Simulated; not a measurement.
# Ba2ZrO4 (I4/mmm) as a reference phase

A reference phase for chemical potentials: Ba2ZrO4 (I4/mmm).

Calculated with an electronic-structure code; plane-wave PAW DFT, PBEsol; relaxation of a reference phase for chemical potentials; PAW set soft_1.

**1. The structure**

It takes space group I4/mmm (No. 139, tetragonal). The conventional cell has a = 4.204 Å, b = 4.204 Å, c = 13.557 Å, α = 90.00°, β = 90.00°, γ = 90.00°. Nearest to Ba lie 9 O at 2.66 to 2.97 Å. Zr has 6 O at 2.10 to 2.12 Å nearest. Nearest to O lie 1 Zr at 2.12 Å and 5 Ba at 2.66 to 2.97 Å. Nearest to O lie 2 Zr at 2.10 Å and 4 Ba at 2.90 Å. Farther neighbours and most contacts between anions are not listed.

**2. Reference phase**

Lattice and positions are set free, within the symmetry that the program keeps.

Input file pbesol/input.yaml:

```yaml
crystal:
  lattice:
    - [-2.1017716, 2.1017716, 6.7783206]
    - [2.1017716, -2.1017716, 6.7783206]
    - [2.1017716, 2.1017716, -6.7783206]
  atoms:
    - { symbol: Ba, position: [0.64716992, 0.64716992, 0.0] }
    - { symbol: Ba, position: [0.35283008, 0.35283008, 0.0] }
    - { symbol: Zr, position: [0.0, 0.0, 0.0] }
    - { symbol: O, position: [0.84361918, 0.84361918, 0.0] }
    - { symbol: O, position: [0.15638082, 0.15638082, 0.0] }
    - { symbol: O, position: [0.5, 0.0, 0.5] }
    - { symbol: O, position: [0.0, 0.5, 0.5] }
basis:
  ecutwfc: 420
  xc_grid: 2
hamiltonian:
  xc: pbesol
  pseudopotentials: { kind: paw, paw: { folder: soft_1 }, xc_functional: pbe }
kpoints:
  mp_grid: { grid: [9, 9, 9] }
scf:
  occupations: { method: fermi_dirac, width: 0.01 }
  max_iter: 150
output:
  forces: true
  stress: true
relax:
  f_tol: 0.01
  max_steps: 60
  cell: {}
checkpoint:
  write: "../pbesol.run"
  compress: false
  write_wavefunctions: false
  write_every: 100000
```

Started as:

```console
> dft run input.yaml --threads 4 --pin off --max-ram 7536MiB --backend cpu --events-out ev --progress --plain --runs-dir out
```

Numbers of over 12 decimals in the logs are rounded to 6 here.

Log:

```text
[... repeated set-up lines and file paths are left out, and long positions are rounded to six places ...]
basis.fft_grid_basis auto: the FFT boxes are laid along the combinations [[1, 0, 1], [0, 1, 1], [0, 0, 1]] of the cell's own vectors, 4.204, 4.204 and 7.401 Å long. The dense box has 30×30×50 points. [...]
Engine: dft, aarch64-unknown-linux-gnu
Pseudopotentials: kind: paw
Pseudopotential: Ba, paw, valence charge 10, recommended cutoff 420 eV (normal), soft_1/Ba.paw
Pseudopotential: Zr, paw, valence charge 12, recommended cutoff 420 eV (normal), soft_1/Zr.paw
Pseudopotential: O, paw, valence charge 6, recommended cutoff 420 eV (normal), soft_1/O.paw
Functional definition: PBEsol
  exchange = pbesol_x
  correlation = pbesol_c
Crystal: 7 atoms, lattice volume = 119.771 Å³
Basis set: ecut = 420 eV, 2315 PW (Γ), FFT grids on a1+a3, a2+a3, a3, exchange–correlation on 60×60×100 points (8 copies of the dense FFT grid, shifted against one another)
Bands: 35, of which v1, the nominal top of the filled ones, is band 28 counted from 1 (27 counted from 0)
Symmetry: 16 space group operations
Space group: I4/mmm (ITA 139), of the structure as read, at distance tolerance 4.9e-5 Å
k-points: 75 of 729
Non-local potential: Ba, projectors of the file, l = 0: 3, l = 1: 2, l = 2: 2, l = 3: 2
Non-local potential: Zr, projectors of the file, l = 0: 3, l = 1: 2, l = 2: 2, l = 3: 1
Non-local potential: O, projectors of the file, l = 0: 2, l = 1: 2, l = 2: 1
PAW form: soft (Blöchl's): semilocal exchange-correlation on the pseudo side does not see the compensation charge
PAW frozen core: Ba, regenerated for the run's functional, and the local potential with it (the file was generated under x = pbe(κ = 0.804, μ = 0.219515), c = pbe(β = 0.066725))
PAW frozen core: Zr, regenerated for the run's functional, and the local potential with it (the file was generated under x = pbe(κ = 0.804, μ = 0.219515), c = pbe(β = 0.066725))
PAW frozen core: O, regenerated for the run's functional, and the local potential with it (the file was generated under x = pbe(κ = 0.804, μ = 0.219515), c = pbe(β = 0.066725))
PAW one-centre angular grid: Ba, 194 points (default); XC on 64 Gauss nodes
PAW one-centre angular grid: Zr, 590 points (default); XC on 64 Gauss nodes
PAW one-centre angular grid: O, 110 points (default); XC on 64 Gauss nodes
Initial density: superposition of atomic densities (chi_scale 0.1, normalization cell, long waves kept (reshape's long-wave potential 0.14 eV rms))
Initial wavefunctions: pseudopotential atomic-orbital guess
Functional: x = pbesol(κ = 0.804, μ = 0.123457), c = pbesol(β = 0.046)
SCF iter   1: F=—  HF=-18110.695567 eV  |F-HF|=—  |Δ(HF+E_count)|=         —  Δρ=7.44e-2  dr2=5.96e0  ethr=3.10e-3  ⟨swp⟩=9.1  Hψ=14009  notcnv=0
preconditioner: auto → Resta (q_TF=auto, 2.404 Å⁻¹)  ε∞=4.7  [insulator: Δε(μ)=1.962 eV  Ē_g=11.699 eV  σ=0.010 eV  W_gap=1.00  n_scr=32 (ndim 8)  ℏωp=22.5 eV  f_vac=0.000  D(μ)=0.00/eV (n_scr^D=0)  ε∞_Penn≈4.7]
SCF iter   2: F=—  HF=-18109.682676 eV  |F-HF|=—  |Δ(HF+E_count)|=    1.01e0  Δρ=2.88e-2  dr2=1.26e0  ethr=3.10e-3  ⟨swp⟩=3.0  Hψ=5575  notcnv=0  defer=167
SCF iter   3: F=—  HF=-18109.544960 eV  |F-HF|=—  |Δ(HF+E_count)|=   1.38e-1  Δρ=1.43e-2  dr2=2.98e-1  ethr=2.25e-3  ⟨swp⟩=2.3  Hψ=3778  notcnv=0  defer=165
SCF iter   4: F=—  HF=-18109.542478 eV  |F-HF|=—  |Δ(HF+E_count)|=   2.48e-3  Δρ=5.89e-3  dr2=4.93e-2  ethr=5.32e-4  ⟨swp⟩=3.2  Hψ=5366  notcnv=0  defer=161
SCF iter   5: F=—  HF=-18109.544424 eV  |F-HF|=—  |Δ(HF+E_count)|=   1.95e-3  Δρ=3.04e-3  dr2=9.61e-3  ethr=8.80e-5  ⟨swp⟩=3.1  Hψ=4555  notcnv=0  defer=161
SCF iter   6: F=—  HF=-18109.545582 eV  |F-HF|=—  |Δ(HF+E_count)|=   1.16e-3  Δρ=5.93e-4  dr2=5.37e-4  ethr=1.72e-5  ⟨swp⟩=2.1  Hψ=4195  notcnv=0  defer=161
SCF iter   7: F=—  HF=-18109.546264 eV  |F-HF|=—  |Δ(HF+E_count)|=   6.82e-4  Δρ=1.16e-4  dr2=2.56e-5  ethr=9.59e-7  ⟨swp⟩=2.0  Hψ=4179  notcnv=0  defer=161
SCF iter   8: F=—  HF=-18109.546255 eV  |F-HF|=—  |Δ(HF+E_count)|=   9.02e-6  Δρ=2.15e-5  dr2=7.33e-7  ethr=4.57e-8  ⟨swp⟩=2.0  Hψ=4274  notcnv=0  defer=161
SCF iter   9: F=-18109.546256 eV  HF=-18109.546256 eV  |F-HF|=4.34e-9  |Δ(HF+E_count)|=   7.28e-7  Δρ=4.36e-6  dr2=2.29e-8  ethr=1.79e-10  ⟨swp⟩=4.9  Hψ=9666  notcnv=0
SCF 1 converged in 9 iterations: F = -18109.546256 eV  dr2 = 2.29e-8
  greatest PAW one-centre occupation: 0.996 electrons in one spin orbital (limit 2), on the Zr atom at site 2 (counted from 0), in its partial waves of l = 0
relax step   1: F+E_penalty+E_count = -18109.54625608 eV  Δ(F+E_penalty+E_count) = +0.000e0 eV  max|allowed force component| = 8.106e-2 eV/Å  Δτ_max = 0.0000 Å  P = -3.442 GPa  Ω = 119.771 Å³  (9 SCF iters, dr2 threshold 1.00e-7 eV, accepted)
[... the SCF cycles and remarks between the steps are left out from here to the last step ...]
relax step   2: F+E_penalty+E_count = -18109.30361330 eV  Δ(F+E_penalty+E_count) = +2.426e-1 eV  max|allowed force component| = 1.553e0 eV/Å  Δτ_max = 0.1167 Å  P = +6.105 GPa  Ω = 110.820 Å³  energy of the carried Pulay correction = +1.621e-2 eV  (8 SCF iters, dr2 threshold 7.00e-7 eV, rejected (line search))
relax step   3: F+E_penalty+E_count = -18109.59417001 eV  Δ(F+E_penalty+E_count) = -4.791e-2 eV  max|allowed force component| = 9.163e-2 eV/Å  Δτ_max = 0.0183 Å  P = -0.549 GPa  Ω = 116.685 Å³  energy of the carried Pulay correction = +5.449e-3 eV  (11 SCF iters, accepted)
relax step   4: F+E_penalty+E_count = -18109.59722705 eV  Δ(F+E_penalty+E_count) = -3.057e-3 eV  max|allowed force component| = 4.916e-2 eV/Å  Δτ_max = 0.0050 Å  P = +0.113 GPa  Ω = 116.031 Å³  energy of the carried Pulay correction = +6.621e-3 eV  (5 SCF iters, dr2 threshold 7.00e-7 eV, accepted)
relax step   5: F+E_penalty+E_count = -18109.59754457 eV  Δ(F+E_penalty+E_count) = -3.175e-4 eV  max|allowed force component| = 3.311e-2 eV/Å  Δτ_max = 0.0059 Å  P = -0.037 GPa  Ω = 116.052 Å³  energy of the carried Pulay correction = +6.584e-3 eV  (6 SCF iters, dr2 threshold 1.51e-7 eV, accepted)
relax step   6: F+E_penalty+E_count = -18109.59762352 eV  Δ(F+E_penalty+E_count) = -7.894e-5 eV  max|allowed force component| = 5.629e-3 eV/Å  Δτ_max = 0.0013 Å  P = -0.008 GPa  Ω = 116.056 Å³  energy of the carried Pulay correction = +6.577e-3 eV  (6 SCF iters, dr2 threshold 8.19e-8 eV, accepted)
relax step   7: F+E_penalty+E_count = -18109.59765157 eV  Δ(F+E_penalty+E_count) = -2.805e-5 eV  max|allowed force component| = 2.379e-3 eV/Å  Δτ_max = 0.0002 Å  P = -0.006 GPa  Ω = 116.053 Å³  energy of the carried Pulay correction = +6.582e-3 eV  (5 SCF iters, dr2 threshold 1.45e-8 eV, accepted)
relax step   8: F+E_penalty+E_count = -18109.59204441 eV  Δ(F+E_penalty+E_count) = +5.607e-3 eV  max|allowed force component| = 3.929e-3 eV/Å  Δτ_max = 0.0000 Å  P = -0.089 GPa  Ω = 116.053 Å³  stress off target by 9.71e-2 GPa  SCF on the basis re-selected at this cell (its energy is not comparable with the rows above)  (6 SCF iters)
relax step   9: F+E_penalty+E_count = -18109.59223112 eV  Δ(F+E_penalty+E_count) = -1.867e-4 eV  max|allowed force component| = 9.028e-5 eV/Å  Δτ_max = 0.0005 Å  P = -0.001 GPa  Ω = 115.965 Å³  energy of the carried Pulay correction = +1.597e-4 eV  (4 SCF iters, dr2 threshold 2.36e-8 eV, accepted)
iter 1 solved again at ethr=1.78e-7 eV; its pass at ethr=3.10e-3 eV (dr2=9.94e-5 eV) is discarded
SCF iter   1: F=—  HF=-18109.592124 eV  |F-HF|=—  |Δ(HF+E_count)|=         —  Δρ=5.78e-6  dr2=1.86e-8  ethr=1.78e-7  ⟨swp⟩=3.4  Hψ=21077  notcnv=0
eigensolver tolerance schedule: the retry pair's looser diagonalisation over-reported the residual by 5349.84 of it (diagonalisation noise at 0.44 of the residual, at the tolerance the schedule requests for it); [...]
SCF iter   2: F=—  HF=-18109.592101 eV  |F-HF|=—  |Δ(HF+E_count)|=   2.32e-5  Δρ=3.26e-6  dr2=6.77e-9  ethr=3.32e-11  ⟨swp⟩=3.0  Hψ=5276  notcnv=0
SCF iter   3: F=—  HF=-18109.592101 eV  |F-HF|=—  |Δ(HF+E_count)|=   5.15e-9  Δρ=8.83e-7  dr2=7.16e-10  ethr=1.21e-11  ⟨swp⟩=2.0  Hψ=3921  notcnv=0
SCF iter   4: F=—  HF=-18109.592101 eV  |F-HF|=—  |Δ(HF+E_count)|=  4.00e-10  Δρ=5.61e-7  dr2=1.93e-10  ethr=1.28e-12  ⟨swp⟩=2.0  Hψ=4275  notcnv=0
SCF iter   5: F=-18109.592101 eV  HF=-18109.592101 eV  |F-HF|=2.18e-11  |Δ(HF+E_count)|=  3.64e-11  Δρ=3.01e-7  dr2=4.52e-11  ethr=1.00e-12  ⟨swp⟩=4.5  Hψ=8911  notcnv=0
SCF 10 converged in 5 iterations: F = -18109.592101 eV  dr2 = 4.52e-11
relax step  10: F+E_penalty+E_count = -18109.59210102 eV  Δ(F+E_penalty+E_count) = +1.301e-4 eV  max|allowed force component| = 9.155e-5 eV/Å  Δτ_max = 0.0000 Å  P = -0.002 GPa  Ω = 115.965 Å³  stress off target by 2.54e-3 GPa  SCF on the basis re-selected at this cell (its energy is not comparable with the rows above)  (5 SCF iters)
basis re-selected at this cell: Δ(F+E_penalty+E_count) = +1.301e-4 eV, ΔP = -0.001 GPa vs the last step (what re-selecting the basis moved, of the pressure what is left beyond the Pulay correction that the steps carried, after the strain that the cell walked [...]
SCF converged after 5 iterations
Free energy (F): -18109.592101 eV
Harris-Foulkes:  -18109.592101 eV  (|F-HF|=2.18e-11)
Internal energy: -18109.592101 eV  (E = F + TS)
E sigma→0 (E₀):  -18109.592101 eV
Fermi energy:    10.646480 eV
--- Per-component energies (eV) ---
  E_band       = -120.365677
  E_kinetic    = 1312.332260
  E_local      = -2926.116869  (includes V_loc(G=0)·N_el)
  E_nonlocal   = 472.888805
  E_hartree    = 1090.415920
  E_xc         = -834.878462
  E_vxc        = -808.635668  (∫ρ·V_xc dr)
  E_paw        = -13756.195662  (= ΣΔE_a)
  E_vpaw       = -351.668971  (= ΣTr[D̂ρ^β])
  E_aug_tail   = 0.003040  (compensation charges beyond the density's cutoff)
  E_ewald      = -3468.650881
  E_core_change = 0.609748  (= ΣΔE_core)
  E_smearing   = -0.000000  (= −TS)
  E_closure    = 0.000000  (closes the sum)
  Σ components = -18109.592101   (vs F -18109.592101, Δ=0.00e0)
--- Forces (eV/Å), atoms counted from 1 ---
  atom   1  Ba     0.00000000    -0.00000000     0.00009155
  atom   2  Ba     0.00000000     0.00000000    -0.00009155
  atom   3  Zr    -0.00000000     0.00000000    -0.00000000
  atom   4  O     -0.00000000     0.00000000    -0.00008175
  atom   5  O     -0.00000000    -0.00000000     0.00008175
  atom   6  O      0.00000000     0.00000000     0.00000000
  atom   7  O      0.00000000     0.00000000     0.00000000
  max |Σ_I F_I| component: 5.42e-18 eV/Å
--- Stress (GPa, compression-positive) ---
       -0.002409       0.000000       0.000000
        0.000000      -0.002409       0.000000
       -0.000000       0.000000      -0.002545
  P = ⅓ Tr σ = -0.0025 GPa (-0.025 kbar)
--- Relaxed structure (8 steps of the walk, 7 accepted, 2 SCFs on fresh bases) ---
  F+E_penalty+E_count = -18109.59210102 eV   max|allowed force component| = 9.155e-5 eV/Å   (the final SCF, on the basis selected at the relaxed cell)
  cell:  # Å, volume = 115.9653 Å³
    - [-2.086029, 2.086029, 6.662349]
    - [2.086029, -2.086029, 6.662349]
    - [2.086029, 2.086029, -6.662349]
  atoms:
    - { symbol: Ba, position: [0.647073, 0.647073, 0] }
    - { symbol: Ba, position: [0.352927, 0.352927, 0] }
    - { symbol: Zr, position: [0, 0, 0] }
    - { symbol: O, position: [0.841708, 0.841708, 0] }
    - { symbol: O, position: [0.158292, 0.158292, 0] }
    - { symbol: O, position: [0.5, 0, 0.5] }
    - { symbol: O, position: [0, 0.5, 0.5] }
```

It took 43 s on 4 threads of Arm Neoverse V1, shared host; peak memory 0.62 GiB; 2.8 min of CPU time.

The steps of the relaxation:

```
step  energy less that of the first step (eV)  largest force component (eV/Å)  pressure (GPa)  volume (Å³)
   1                                   0.0000                          0.0811           -3.44       119.77
   2                                   0.2426                          1.5529            6.11       110.82
   3                                  -0.0479                          0.0916           -0.55       116.68
   4                                  -0.0510                          0.0492            0.11       116.03
   5                                  -0.0513                          0.0331           -0.04       116.05
   6                                  -0.0514                          0.0056           -0.01       116.06
   7                                  -0.0514                          0.0024           -0.01       116.05
   8                                  -0.0458                          0.0039           -0.09       116.05
   9                                  -0.0460                          0.0001            0.00       115.97
 10*                                  -0.0458                          0.0001            0.00       115.97
```

Relaxation steps marked * repeat the geometry before them on a plane-wave basis chosen anew for their cell, so energy and pressure can jump there. The log counts 2 steps on a newly chosen plane-wave basis, not all of them marked here; energy and pressure can jump at such steps. Relaxation step 2 was tried and not accepted.

The run keeps the 16 symmetry operations that it works with, so distortions that break them were not tested.

```csv
"conventional cell, symmetrised",before,after,change
a (Å),4.204,4.172,-0.7 %
b (Å),4.204,4.172,-0.7 %
c (Å),13.557,13.325,-1.7 %
volume (Å³/atom),17.11,16.57,-3.2 %
```

The atoms that moved most (Å, as changes of fractional coordinates times the final cell):

| atom | dx | dy | dz | length |
| --- | --- | --- | --- | --- |
| O4 | 0.000 | 0.000 | -0.025 | 0.025 |
| O5 | 0.000 | 0.000 | 0.025 | 0.025 |

Final coordinates:

```
Ba Zr O
1.0
    -2.08603    2.08603    6.66235
     2.08603   -2.08603    6.66235
     2.08603    2.08603   -6.66235
Ba Zr O
2 1 4
Direct
  0.64707 0.64707 0.00000
  0.35293 0.35293 0.00000
  0.00000 0.00000 0.00000
  0.84171 0.84171 0.00000
  0.15829 0.15829 0.00000
  0.50000 0.00000 0.50000
  0.00000 0.50000 0.50000
```

Numbers from this step:

```
energy per atom on the program's zero : -2587.0846 eV
```

The relaxation ends with a largest force component of 9.2e-5 eV/Å and a pressure of 0.00 GPa.

**3. Summary of results**

```
formation energy from Ba (bcc), Zr (hcp) and O (O2 molecule) : -3.179 eV/atom
volume per atom, start and end                               : 17.11 and 16.57 Å³
cell vectors at the end, lengths                             : 7.286, 7.286, 7.286 Å
```

In words: The cell shrank by 3.2 % in volume. From the first step to the last the energy fell by 0.046 eV, across changes of basis, and the largest move was 0.025 Å (O4 and 1 other atom alike). The energy per atom is on the program's own zero and has a meaning only in differences between runs alike.

[Logs are printed without paths, hosts, clocks, repeated set-up lines and the standing remarks that a program may print on its own settings, such as how far it seeks lower states.]

[Elemental Th, Pa, Ac and Ra were run at their measured lattice, without relaxation.]

[Hosts, paths, dates, database ids (printed as entryN), source tags and the programs' standing remarks are cut or masked in the printed files.]
